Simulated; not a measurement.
# Phonons of LiAu (Pm-3m) against volume

Does LiAu (Pm-3m) expand much on heating, by its phonons?

Program: an electronic-structure code. Level of theory: DFT PBEsol, scalar-relativistic, plane waves, PAW. Results are calculated unless marked as measured.

### Step 1. Starting point

The structure is cubic, space group Pm-3m (No. 221). The conventional cell has a = 3.058 Å, b = 3.058 Å, c = 3.058 Å, α = 90.00°, β = 90.00°, γ = 90.00°. Li has 8 Au at 2.65 Å nearest. Nearest to Au lie 8 Li at 2.65 Å. Farther neighbours are not listed.

### Step 2. Phonons on a q mesh

The cell comes from relaxations at this level that are not shown. Stability and thermal properties need the whole zone. Linear response on a 4×4×4 q mesh gives force constants as far as a supercell of that size would.

Contents of input.yaml:

```yaml
crystal:
  lattice:
    - [3.0576134474, 0.0, 0.0]
    - [0.0, 3.0576134474, 0.0]
    - [0.0, 0.0, 3.0576134474]
  atoms:
    - { symbol: Li, position: [0.0, 0.0, 0.0] }
    - { symbol: Au, position: [0.5, 0.5, 0.5] }
kpoints:
  mp_grid: { grid: [12, 12, 12] }
hamiltonian:
  xc: pbesol
scf:
  occupations: { method: methfessel_paxton, width: 0.15 }
output:
  eigenvalues: true
phonons:
  method: dfpt
  qmesh: [4, 4, 4]
  temperatures: { t_max: 1000, t_step: 50 }
  qpath:
    path:
      - [[0.0, 0.0, 0.0], [0.0, 0.5, 0.0], [0.5, 0.5, 0.0], [0.0, 0.0, 0.0], [0.5, 0.5, 0.5], [0.0, 0.5, 0.0]]
      - [[0.5, 0.5, 0.5], [0.5, 0.5, 0.0]]
    npoints: 10
```

Run with:

```sh
$ dft run input.yaml --threads 4 --pin off --max-ram 7168MiB --backend cpu --events-out ev --progress --plain --runs-dir out
```

Numbers of over 12 decimals in the logs are rounded to 6 here.

What it wrote:

```text
Engine: dft, aarch64-unknown-linux-gnu
Pseudopotentials: kind: paw
Pseudopotential: Li, paw, valence charge 3, recommended cutoff 420 eV (normal), Li.paw
Pseudopotential: Au, paw, valence charge 19, recommended cutoff 420 eV (normal), Au.paw
Functional definition: PBEsol
  exchange = pbesol_x
  correlation = pbesol_c
Crystal: 2 atoms, lattice volume = 28.586 Å³
Basis set: ecut = 420 eV, 587 PW (Γ), exchange–correlation on 48×48×48 points (8 copies of the dense FFT grid, shifted against one another)
Bands: 15, of which v1, the nominal top of the filled ones, is band 11 counted from 1 (10 counted from 0)
Symmetry: 48 space group operations
k-points: 84 of 1728
Non-local potential: Li, projectors of the file, l = 0: 3, l = 1: 2, l = 2: 1
Non-local potential: Au, projectors of the file, l = 0: 3, l = 1: 2, l = 2: 2, l = 3: 1
PAW form: soft (Blöchl's): semilocal exchange-correlation on the pseudo side does not see the compensation charge
PAW frozen core: Au, regenerated for the run's functional, and the local potential with it (the file was generated under x = pbe(κ = 0.804, μ = 0.219515), c = pbe(β = 0.066725))
PAW one-centre angular grid: Li, 110 points (default); XC on 64 Gauss nodes
PAW one-centre angular grid: Au, 590 points (default); XC on 64 Gauss nodes
Initial density: superposition of atomic densities (neutral atoms: chi_scale 0, normalization atom), corrected by the library's trained network
Initial wavefunctions: pseudopotential atomic-orbital guess
Functional: x = pbesol(κ = 0.804, μ = 0.123457), c = pbesol(β = 0.046)
SCF iter   1: F=—  HF=-13211.105893 eV  |F-HF|=—  |Δ(HF+E_count)|=         —  Δρ=5.03e-3  dr2=6.83e-3  ethr=1.77e-3  ⟨swp⟩=4.3  Hψ=5638  notcnv=0
preconditioner: auto → none  [insulator: Δε(μ)=0.178 eV  Ē_g=11.416 eV  σ=0.150 eV  W_gap=0.82  n_scr=6 (ndim 8)  ℏωp=24.1 eV  f_vac=0.000  D(μ)=0.26/eV (n_scr^D=0)  ε∞_Penn≈5.4]
SCF iter   2: F=—  HF=-13211.104335 eV  |F-HF|=—  |Δ(HF+E_count)|=   1.56e-3  S|Δr|=    0.00e0  Δρ=2.57e-3  dr2=1.77e-3  ethr=3.10e-5  ⟨swp⟩=2.1  Hψ=2446  notcnv=0
SCF iter   3: F=—  HF=-13211.103744 eV  |F-HF|=—  |Δ(HF+E_count)|=   5.91e-4  S|Δr|=    0.00e0  Δρ=8.98e-4  dr2=9.55e-5  ethr=8.07e-6  ⟨swp⟩=2.1  Hψ=1758  notcnv=0
SCF iter   4: F=—  HF=-13211.103673 eV  |F-HF|=—  |Δ(HF+E_count)|=   7.13e-5  S|Δr|=    0.00e0  Δρ=1.75e-4  dr2=3.62e-6  ethr=4.34e-7  ⟨swp⟩=2.6  Hψ=1869  notcnv=0
SCF iter   5: F=—  HF=-13211.103669 eV  |F-HF|=—  |Δ(HF+E_count)|=   3.78e-6  S|Δr|=    0.00e0  Δρ=1.53e-5  dr2=2.91e-8  ethr=1.64e-8  ⟨swp⟩=2.7  Hψ=2096  notcnv=0
SCF iter   6: F=—  HF=-13211.103670 eV  |F-HF|=—  |Δ(HF+E_count)|=   1.18e-6  S|Δr|=    0.00e0  Δρ=3.06e-6  dr2=8.85e-10  ethr=1.32e-10  ⟨swp⟩=2.1  Hψ=1869  notcnv=0
SCF iter   7: F=-13211.103670 eV  HF=-13211.103670 eV  |F-HF|=3.64e-12  |Δ(HF+E_count)|=  2.18e-11  S|Δr|=    0.00e0  Δρ=1.93e-7  dr2=2.05e-12  ethr=1.00e-12  ⟨swp⟩=4.3  Hψ=5967  notcnv=0
SCF 1 converged in 7 iterations: F = -13211.103670 eV  dr2 = 2.05e-12
  greatest PAW one-centre occupation: 1.001 electrons in one spin orbital (limit 2), on the Au atom at site 1 (counted from 0), in its partial waves of l = 0
Initial density: read from a saved state, or passed on in memory by an earlier SCF of this step, an earlier step, the calling program or the single point that the run made first
iter 1 solved again at ethr=3.95e-9 eV; its pass at ethr=3.10e-3 eV (dr2=8.69e-7 eV) is discarded
SCF iter   1: F=—  HF=-13211.103671 eV  |F-HF|=—  |Δ(HF+E_count)|=         —  Δρ=1.91e-7  dr2=2.42e-12  ethr=3.95e-9  ⟨swp⟩=4.2  Hψ=9819  notcnv=0
eigensolver tolerance schedule: the retry pair's looser diagonalisation over-reported the residual by 359475.69 of it (diagonalisation noise at 0.85 of the residual, at the tolerance the schedule requests for it); recorded, not acted on — ethr = c·dr2/N_el stays at c = 1.0e-1
preconditioner: auto → none  [insulator: Δε(μ)=0.160 eV  Ē_g=11.454 eV  σ=0.150 eV  W_gap=0.76  n_scr=6 (ndim 8)  ℏωp=24.1 eV  f_vac=0.000  D(μ)=0.27/eV (n_scr^D=0)  ε∞_Penn≈5.4]
SCF iter   2: F=-13211.103670 eV  HF=-13211.103670 eV  |F-HF|=5.46e-12  |Δ(HF+E_count)|=   2.68e-7  S|Δr|=    0.00e0  Δρ=1.07e-7  dr2=1.03e-12  ethr=1.00e-12  ⟨swp⟩=5.4  Hψ=4749  notcnv=0
SCF 2 converged in 2 iterations: F = -13211.103670 eV  dr2 = 1.03e-12
phonons: the bands overlap, so this run is a metal and interpolates without the dipole-dipole term. If the crystal is really an insulator or semiconductor, its LO-TO splitting is missing
NSCF: frozen V_eff on 84 k-points
NSCF: frozen V_eff on 196 k-points
DFPT response loops at q = (0, 0, 0) (fractional): preconditioner auto → Kerker (q_TF=auto, 2.612 Å⁻¹) (partly filled bands, converged f_vac=0.000); β = 1.00, the filter's whole step (`scf.mixing.beta` (0.50) is not read by the response loops under this deck's `scf.mixing.preconditioner`; to damp them name `kerker` or `kerker_dos`, under which they read `scf.mixing.beta`, and type it under 1.00, their step now; both keys bind the ground state too); Broyden in place of MSR1
NSCF: frozen V_eff on 1176 k-points
DFPT response loops at q = (0, 0, 0.25) (fractional): mixed as the last ones told, above
NSCF: frozen V_eff on 686 k-points
DFPT response loops at q = (0, 0, -0.5) (fractional): mixed as the last ones told, above
NSCF: frozen V_eff on 2016 k-points
DFPT response loops at q = (0, 0.25, 0.25) (fractional): mixed as the last ones told, above
NSCF: frozen V_eff on 1176 k-points
DFPT response loops at q = (0, 0.25, -0.5) (fractional): mixed as the last ones told, above
NSCF: frozen V_eff on 686 k-points
DFPT response loops at q = (0, -0.5, -0.5) (fractional): mixed as the last ones told, above
NSCF: frozen V_eff on 1872 k-points
DFPT response loops at q = (0.25, 0.25, 0.25) (fractional): mixed as the last ones told, above
NSCF: frozen V_eff on 2016 k-points
DFPT response loops at q = (0.25, 0.25, -0.5) (fractional): mixed as the last ones told, above
NSCF: frozen V_eff on 1176 k-points
DFPT response loops at q = (0.25, -0.5, -0.5) (fractional): mixed as the last ones told, above
NSCF: frozen V_eff on 392 k-points
DFPT response loops at q = (-0.5, -0.5, -0.5) (fractional): mixed as the last ones told, above
SCF converged after 7 iterations
Stability not checked: this state was not tested for a lower state beside it, because cold or Methfessel-Paxton smearing, or corrected tetrahedra, fill the levels in a way that the test cannot read (fill_not_monotonic; see scf.lower_state_search)
Free energy (F): -13211.103670 eV
Harris-Foulkes:  -13211.103670 eV  (|F-HF|=3.64e-12)
Internal energy: -13211.104375 eV  (E = F + TS)
E sigma→0 (E₀):  -13211.103847 eV
Entropy (-TS):   0.000705 eV (0.352 meV/atom)
Fermi energy:    13.268812 eV
--- Per-component energies (eV) ---
  E_band       = -399.097789
  E_kinetic    = 628.565032
  E_local      = -2339.463018  (includes V_loc(G=0)·N_el)
  E_nonlocal   = 42.985061
  E_hartree    = 966.954433
  E_xc         = -238.161111
  E_vxc        = -289.631278  (∫ρ·V_xc dr)
  E_paw        = -9585.040607  (= ΣΔE_a)
  E_vpaw       = -375.463874  (= ΣTr[D̂ρ^β])
  E_aug_tail   = 0.001425  (compensation charges beyond the density's cutoff)
  E_ewald      = -2687.255069
  E_core_change = 0.309479  (= ΣΔE_core)
  E_smearing   = 0.000705  (= −TS)
  E_closure    = 0.000000  (closes the sum)
  Σ components = -13211.103670   (vs F -13211.103670, Δ=0.00e0)
--- Band table (eV; the first three rows and the last of 84) ---
  k-point 0: bands = [... 7 lower, 7.7489, 10.2126, 10.2126, 10.2126, 20.4232, 20.4232, 20.4232, 27.0514]
  k-point 1: bands = [... 7 lower, 7.8230, 10.1374, 10.1374, 10.2188, 19.8176, 20.6302, 20.6302, 26.8748]
  k-point 2: bands = [... 7 lower, 8.0714, 9.9408, 9.9408, 10.2356, 18.4466, 21.2216, 21.2216, 26.4148]
  k-point 83: bands = [... 7 lower, 7.7477, 11.0850, 11.0850, 17.7494, 17.7494, 17.7494, 18.9350, 21.5102]
--- Phonons (Γ-DFPT): 2 representative perturbations + reference (Σ response iterations 7) ---
  ASR residual: 1.596e-4 → 0.000e0 eV/Å²; symmetrization residual: 1.663e-7 eV/Å²
  ASR residual per site (eV/Å²): 2.80e-7 1.60e-4
  Γ frequencies (cm⁻¹): 0.00 0.00 0.00 358.43 358.43 358.43
--- Phonons (arbitrary-q DFPT): 10 irreducible q on the 4×4×4 mesh ---
  q = [0.0000, 0.0000, 0.0000] (star 1, of the zone-centre solve; hermiticity 1.05e-7, symmetrization 1.23e-12): -0.00 0.00 0.00 358.43 358.43 358.43
  q = [0.0000, 0.0000, 0.2500] (star 6, 4 solved perturbations in 1848 linear systems a pass and spin channel, the states on 588 of 1728 k-point pairs; hermiticity 3.41e-7, symmetrization 1.84e-12): 51.15 51.15 61.70 359.04 359.04 390.42
  q = [0.0000, 0.0000, -0.5000] (star 3, 4 solved perturbations in 1078 linear systems a pass and spin channel, the states on 343 of 1728 k-point pairs; hermiticity 1.37e-13, symmetrization 8.28e-13): 74.55 74.55 89.74 360.94 360.94 435.41
  q = [0.0000, 0.2500, 0.2500] (star 12, 4 solved perturbations in 3108 linear systems a pass and spin channel, the states on 1008 of 1728 k-point pairs; hermiticity 2.00e-7, symmetrization 2.62e-13): 25.57 64.15 75.77 353.49 369.52 390.76
  q = [0.0000, 0.2500, -0.5000] (star 12, 6 solved perturbations on 588 of 1728 k-point pairs; hermiticity 2.06e-7, symmetrization 6.71e-14): 57.46 69.53 78.67 354.05 373.01 401.03
  q = [0.0000, -0.5000, -0.5000] (star 3, 4 solved perturbations in 1078 linear systems a pass and spin channel, the states on 343 of 1728 k-point pairs; hermiticity 2.51e-7, symmetrization 1.66e-13): 50.13 50.13 84.04 328.19 382.99 382.99
  q = [0.2500, 0.2500, 0.2500] (star 8, 2 solved perturbations on 936 of 1728 k-point pairs; hermiticity 1.06e-7, symmetrization 2.73e-12): 56.79 56.79 75.72 376.75 378.65 378.65
  q = [0.2500, 0.2500, -0.5000] (star 12, 4 solved perturbations in 3108 linear systems a pass and spin channel, the states on 1008 of 1728 k-point pairs; hermiticity 9.72e-8, symmetrization 9.52e-13): 64.82 70.70 72.06 369.27 387.20 396.42
  q = [0.2500, -0.5000, -0.5000] (star 6, 4 solved perturbations in 1848 linear systems a pass and spin channel, the states on 588 of 1728 k-point pairs; hermiticity 9.34e-8, symmetrization 3.61e-13): 73.01 73.01 79.11 382.05 400.09 400.09
  q = [-0.5000, -0.5000, -0.5000] (star 1, 2 solved perturbations on 196 of 1728 k-point pairs; hermiticity 3.63e-13, symmetrization 1.72e-11): 84.42 84.42 84.42 414.24 414.24 414.24
  sum rule: each row above includes the acoustic sum rule's correction from the zone centre's row sums; it moved no ω² by more than (0.47 cm⁻¹)²
  mesh force constants: q→R imaginary residual 3.13e-18; ASR residual 1.596e-4 → 0.000e0 eV/Å²; symmetrization residual 4.885e-15 eV/Å²
  interpolated dispersion: 62 rows × 6 modes
  density of states and harmonic sums: on the 20×20×20 q-mesh, interpolated from the force constants of a 4×4×4 supercell (no non-analytic term)
  largest difference from the sums on the solved wave vectors: F 1.28e-2 eV, S 1.66e-5 and C_V 3.75e-6 eV/K
  zero-point energy: 0.082335 eV/cell   skipped modes (ω ≤ 0): 5, of them read as no rigid motion or as one in doubt: 2 (3.000e-3 modes/cell left out, lowest -3.13 cm⁻¹)   left out of the sums: 5.62e-4 of the cell's modes: C_V's classical limit lies that fraction below 3 k_B per atom; for a crystal, a wire or a layer, F and S can be off by more, and a phonons.interpolated_qmesh denser along its periods is the remedy for the sampling
```

Run time: 7.6 min. Hardware: 4 threads of Arm Neoverse N1, shared host; peak memory 1.2 GiB; 22 min of CPU time.

This step gave:

| Quantity | Value |
| --- | --- |
| volume per atom | 14.29 Å³ |
| gap on the k-mesh | 0 eV |
| sum-rule residual before enforcement | 1.60e-4 eV/Å² |
| lowest frequency on the path | -3.135 cm⁻¹ |
| point group | m-3m |
| highest frequency on the path or at a solved wavevector | 435.4 cm⁻¹ |
| highest optical mode at the zone centre (no LO-TO term) | 358.4 cm⁻¹ |
| lowest optical zone-centre mode | 358.4 cm⁻¹ |
| lowest mode on the q mesh (acoustic modes at Γ apart) | 25.57 cm⁻¹ |

Frequencies (cm⁻¹) solved at each irreducible wavevector; negative means imaginary. Frequencies by wavevector, by row:

```csv
q in reciprocal lattice units,star,mode 1,mode 2,mode 3,mode 4,mode 5,mode 6
0 0 0,1,0,0,0,358.4,358.4,358.4
0 0 0.25,6,51.1,51.1,61.7,359,359,390.4
0 0 -0.5,3,74.5,74.5,89.7,360.9,360.9,435.4
0 0.25 0.25,12,25.6,64.2,75.8,353.5,369.5,390.8
0 0.25 -0.5,12,57.5,69.5,78.7,354.1,373,401
0 -0.5 -0.5,3,50.1,50.1,84,328.2,383,383
0.25 0.25 0.25,8,56.8,56.8,75.7,376.8,378.6,378.6
0.25 0.25 -0.5,12,64.8,70.7,72.1,369.3,387.2,396.4
0.25 -0.5 -0.5,6,73,73,79.1,382.1,400.1,400.1
-0.5 -0.5 -0.5,1,84.4,84.4,84.4,414.2,414.2,414.2
```

Symmetry leaves 10 wavevectors to solve. The lowest mode among them, the acoustic zeros apart, lies at q = (0, 0.25, 0.25) and is real, 25.6 cm⁻¹.

### Step 3. Relaxing at another volume, volume ratio 0.97

The volume is scaled by 0.97 and held; symmetry leaves nothing to relax, so this is a single point. The modes can then be followed against volume.

input.yaml, the sections that differ from step 2:

```yaml
crystal:
  lattice:
    - [3.0267263514, 0.0, 0.0]
    - [0.0, 3.0267263514, 0.0]
    - [0.0, 0.0, 3.0267263514]
  atoms:
    - { symbol: Li, position: [0.0, 0.0, 0.0] }
    - { symbol: Au, position: [0.5, 0.5, 0.5] }
output:
  forces: true
  stress: true
  eigenvalues: true
# kpoints, hamiltonian, scf: as in step 2
# phonons: removed
```

What it wrote:

```text
[...]
Crystal: 2 atoms, lattice volume = 27.728 Å³
Basis set: ecut = 420 eV, 515 PW (Γ), exchange–correlation on 48×48×48 points (8 copies of the dense FFT grid, shifted against one another)
Bands: 15, of which v1, the nominal top of the filled ones, is band 11 counted from 1 (10 counted from 0)
Symmetry: 48 space group operations
[...]
k-points: 84 of 1728
[...]
--- Band table (eV; the first three rows and the last of 84) ---
  k-point 0: bands = [... 7 lower, 8.1271, 10.7260, 10.7260, 10.7260, 21.0529, 21.0529, 21.0529, 27.8506]
  k-point 1: bands = [... 7 lower, 8.2046, 10.6460, 10.6460, 10.7325, 20.4498, 21.2671, 21.2671, 27.6534]
  k-point 2: bands = [... 7 lower, 8.4658, 10.4375, 10.4375, 10.7503, 19.0776, 21.8781, 21.8781, 27.1455]
  k-point 83: bands = [... 7 lower, 8.1253, 11.6421, 11.6421, 18.3581, 18.3581, 18.3581, 19.7932, 22.2413]
[key lines of the parts left out:]
SCF converged after 5 iterations
Free energy (F): -13211.097576 eV
Fermi energy:    13.793427 eV
P = ⅓ Tr σ = 2.3409 GPa (23.409 kbar)
```

Elapsed: 1.9 s, on 4 threads; peak memory 0.31 GiB.

This step gave:

```yaml
pressure: 2.341 GPa
volume_per_atom: 13.86 Å³
```

The run ends at a pressure of 2.34 GPa.

### Step 4. Phonons at the other volume, volume ratio 0.97

The phonons are repeated at this volume on the same k and q meshes.

input.yaml, the sections that differ from step 3:

```yaml
output:
  eigenvalues: true
phonons:
  method: dfpt
  qmesh: [4, 4, 4]
  temperatures: { t_max: 1000, t_step: 50 }
  qpath:
    path:
      - [[0.0, 0.0, 0.0], [0.0, 0.5, 0.0], [0.5, 0.5, 0.0], [0.0, 0.0, 0.0], [0.5, 0.5, 0.5], [0.0, 0.5, 0.0]]
      - [[0.5, 0.5, 0.5], [0.5, 0.5, 0.0]]
    npoints: 10
# crystal, kpoints, hamiltonian, scf: as in step 3
```

What it wrote:

```text
[...]
Crystal: 2 atoms, lattice volume = 27.728 Å³
Basis set: ecut = 420 eV, 515 PW (Γ), exchange–correlation on 48×48×48 points (8 copies of the dense FFT grid, shifted against one another)
Bands: 15, of which v1, the nominal top of the filled ones, is band 11 counted from 1 (10 counted from 0)
Symmetry: 48 space group operations
k-points: 84 of 1728
[...]
SCF iter   1: F=—  HF=-13211.099691 eV  |F-HF|=—  |Δ(HF+E_count)|=         —  Δρ=4.95e-3  dr2=6.30e-3  ethr=1.77e-3  ⟨swp⟩=4.4  Hψ=5646  notcnv=0
[...]
SCF iter   7: F=-13211.097576 eV  HF=-13211.097576 eV  |F-HF|=3.64e-12  |Δ(HF+E_count)|=  1.55e-10  S|Δr|=    0.00e0  Δρ=1.91e-7  dr2=1.74e-12  ethr=1.00e-12  ⟨swp⟩=4.1  Hψ=5718  notcnv=0
SCF 1 converged in 7 iterations: F = -13211.097576 eV  dr2 = 1.74e-12
[...]
SCF iter   2: F=-13211.097576 eV  HF=-13211.097576 eV  |F-HF|=0.00e0  |Δ(HF+E_count)|=   2.59e-8  S|Δr|=    0.00e0  Δρ=1.03e-7  dr2=6.19e-13  ethr=1.00e-12  ⟨swp⟩=5.5  Hψ=4706  notcnv=0
SCF 2 converged in 2 iterations: F = -13211.097576 eV  dr2 = 6.19e-13
[...]
NSCF: frozen V_eff on 84 k-points
[...]
SCF converged after 7 iterations
[...]
Free energy (F): -13211.097576 eV
[...]
Internal energy: -13211.098426 eV  (E = F + TS)
E sigma→0 (E₀):  -13211.097789 eV
Entropy (-TS):   0.000850 eV (0.425 meV/atom)
Fermi energy:    13.793419 eV
[...]
--- Band table (eV; the first three rows and the last of 84) ---
  k-point 0: bands = [... 7 lower, 8.1270, 10.7259, 10.7259, 10.7259, 21.0529, 21.0529, 21.0529, 27.8506]
  k-point 1: bands = [... 7 lower, 8.2046, 10.6460, 10.6460, 10.7324, 20.4498, 21.2671, 21.2671, 27.6534]
  k-point 2: bands = [... 7 lower, 8.4657, 10.4374, 10.4374, 10.7502, 19.0776, 21.8781, 21.8781, 27.1456]
  k-point 83: bands = [... 7 lower, 8.1253, 11.6420, 11.6420, 18.3581, 18.3581, 18.3581, 19.7932, 22.2413]
[...]
ASR residual: 1.341e-4 → 0.000e0 eV/Å²; symmetrization residual: 5.405e-8 eV/Å²
  ASR residual per site (eV/Å²): 2.16e-6 1.34e-4
  Γ frequencies (cm⁻¹): 0.00 0.00 0.00 377.24 377.24 377.24
--- Phonons (arbitrary-q DFPT): 10 irreducible q on the 4×4×4 mesh ---
[...]
interpolated dispersion: 62 rows × 6 modes
[...]
zero-point energy: 0.086653 eV/cell   skipped modes (ω ≤ 0): 3   left out of the sums: 6.25e-5 of the cell's modes: C_V's classical limit lies that fraction below 3 k_B per atom; for a crystal, a wire or a layer, F and S can be off by more, and a phonons.interpolated_qmesh denser along its periods is the remedy for the sampling
```

Wall time 7.2 min (4 threads); peak memory 1.2 GiB.

This step gave:

* sum-rule residual before enforcement: 1.34e-4 eV/Å²
* lowest frequency on the path: 0 cm⁻¹
* highest frequency on the path or at a solved wavevector: 449.0 cm⁻¹
* highest optical mode at the zone centre (no LO-TO term): 377.2 cm⁻¹
* lowest optical zone-centre mode: 377.2 cm⁻¹
* lowest mode on the q mesh (acoustic modes at Γ apart): 31.26 cm⁻¹

Frequencies (cm⁻¹) solved at each irreducible wavevector; negative means imaginary. Frequencies by wavevector, by row:

```csv
q in reciprocal lattice units,star,mode 1,mode 2,mode 3,mode 4,mode 5,mode 6
0 0 0,1,0,0,0,377.2,377.2,377.2
0 0 0.25,6,53.3,53.3,67.6,377.4,377.4,408.1
0 0 -0.5,3,77.9,77.9,97.8,378.5,378.5,449
0 0.25 0.25,12,31.3,66.5,81.7,371.3,388.2,408.2
0 0.25 -0.5,12,62.1,77.2,81.8,371.7,391.5,419.2
0 -0.5 -0.5,3,56.6,56.6,86.8,345.2,401.7,401.7
0.25 0.25 0.25,8,62,62,81,394.9,396.9,396.9
0.25 0.25 -0.5,12,69.4,77.8,78.1,387.8,405,414.8
0.25 -0.5 -0.5,6,80.5,80.5,84.9,400,418.7,418.7
-0.5 -0.5 -0.5,1,92.4,92.4,92.4,432.3,432.3,432.3
```

The highest optical mode at the zone centre (no LO-TO term) is 377.2 cm⁻¹, +18.8 cm⁻¹ against the base run.

[end of part 1 of 2]

[Logs are printed without paths, hosts, clocks, repeated set-up lines and the standing remarks that a program may print on its own settings, such as how far it seeks lower states.]

[Hosts, paths, dates, database ids (printed as entryN), source tags and the programs' standing remarks are cut or masked in the printed files.]
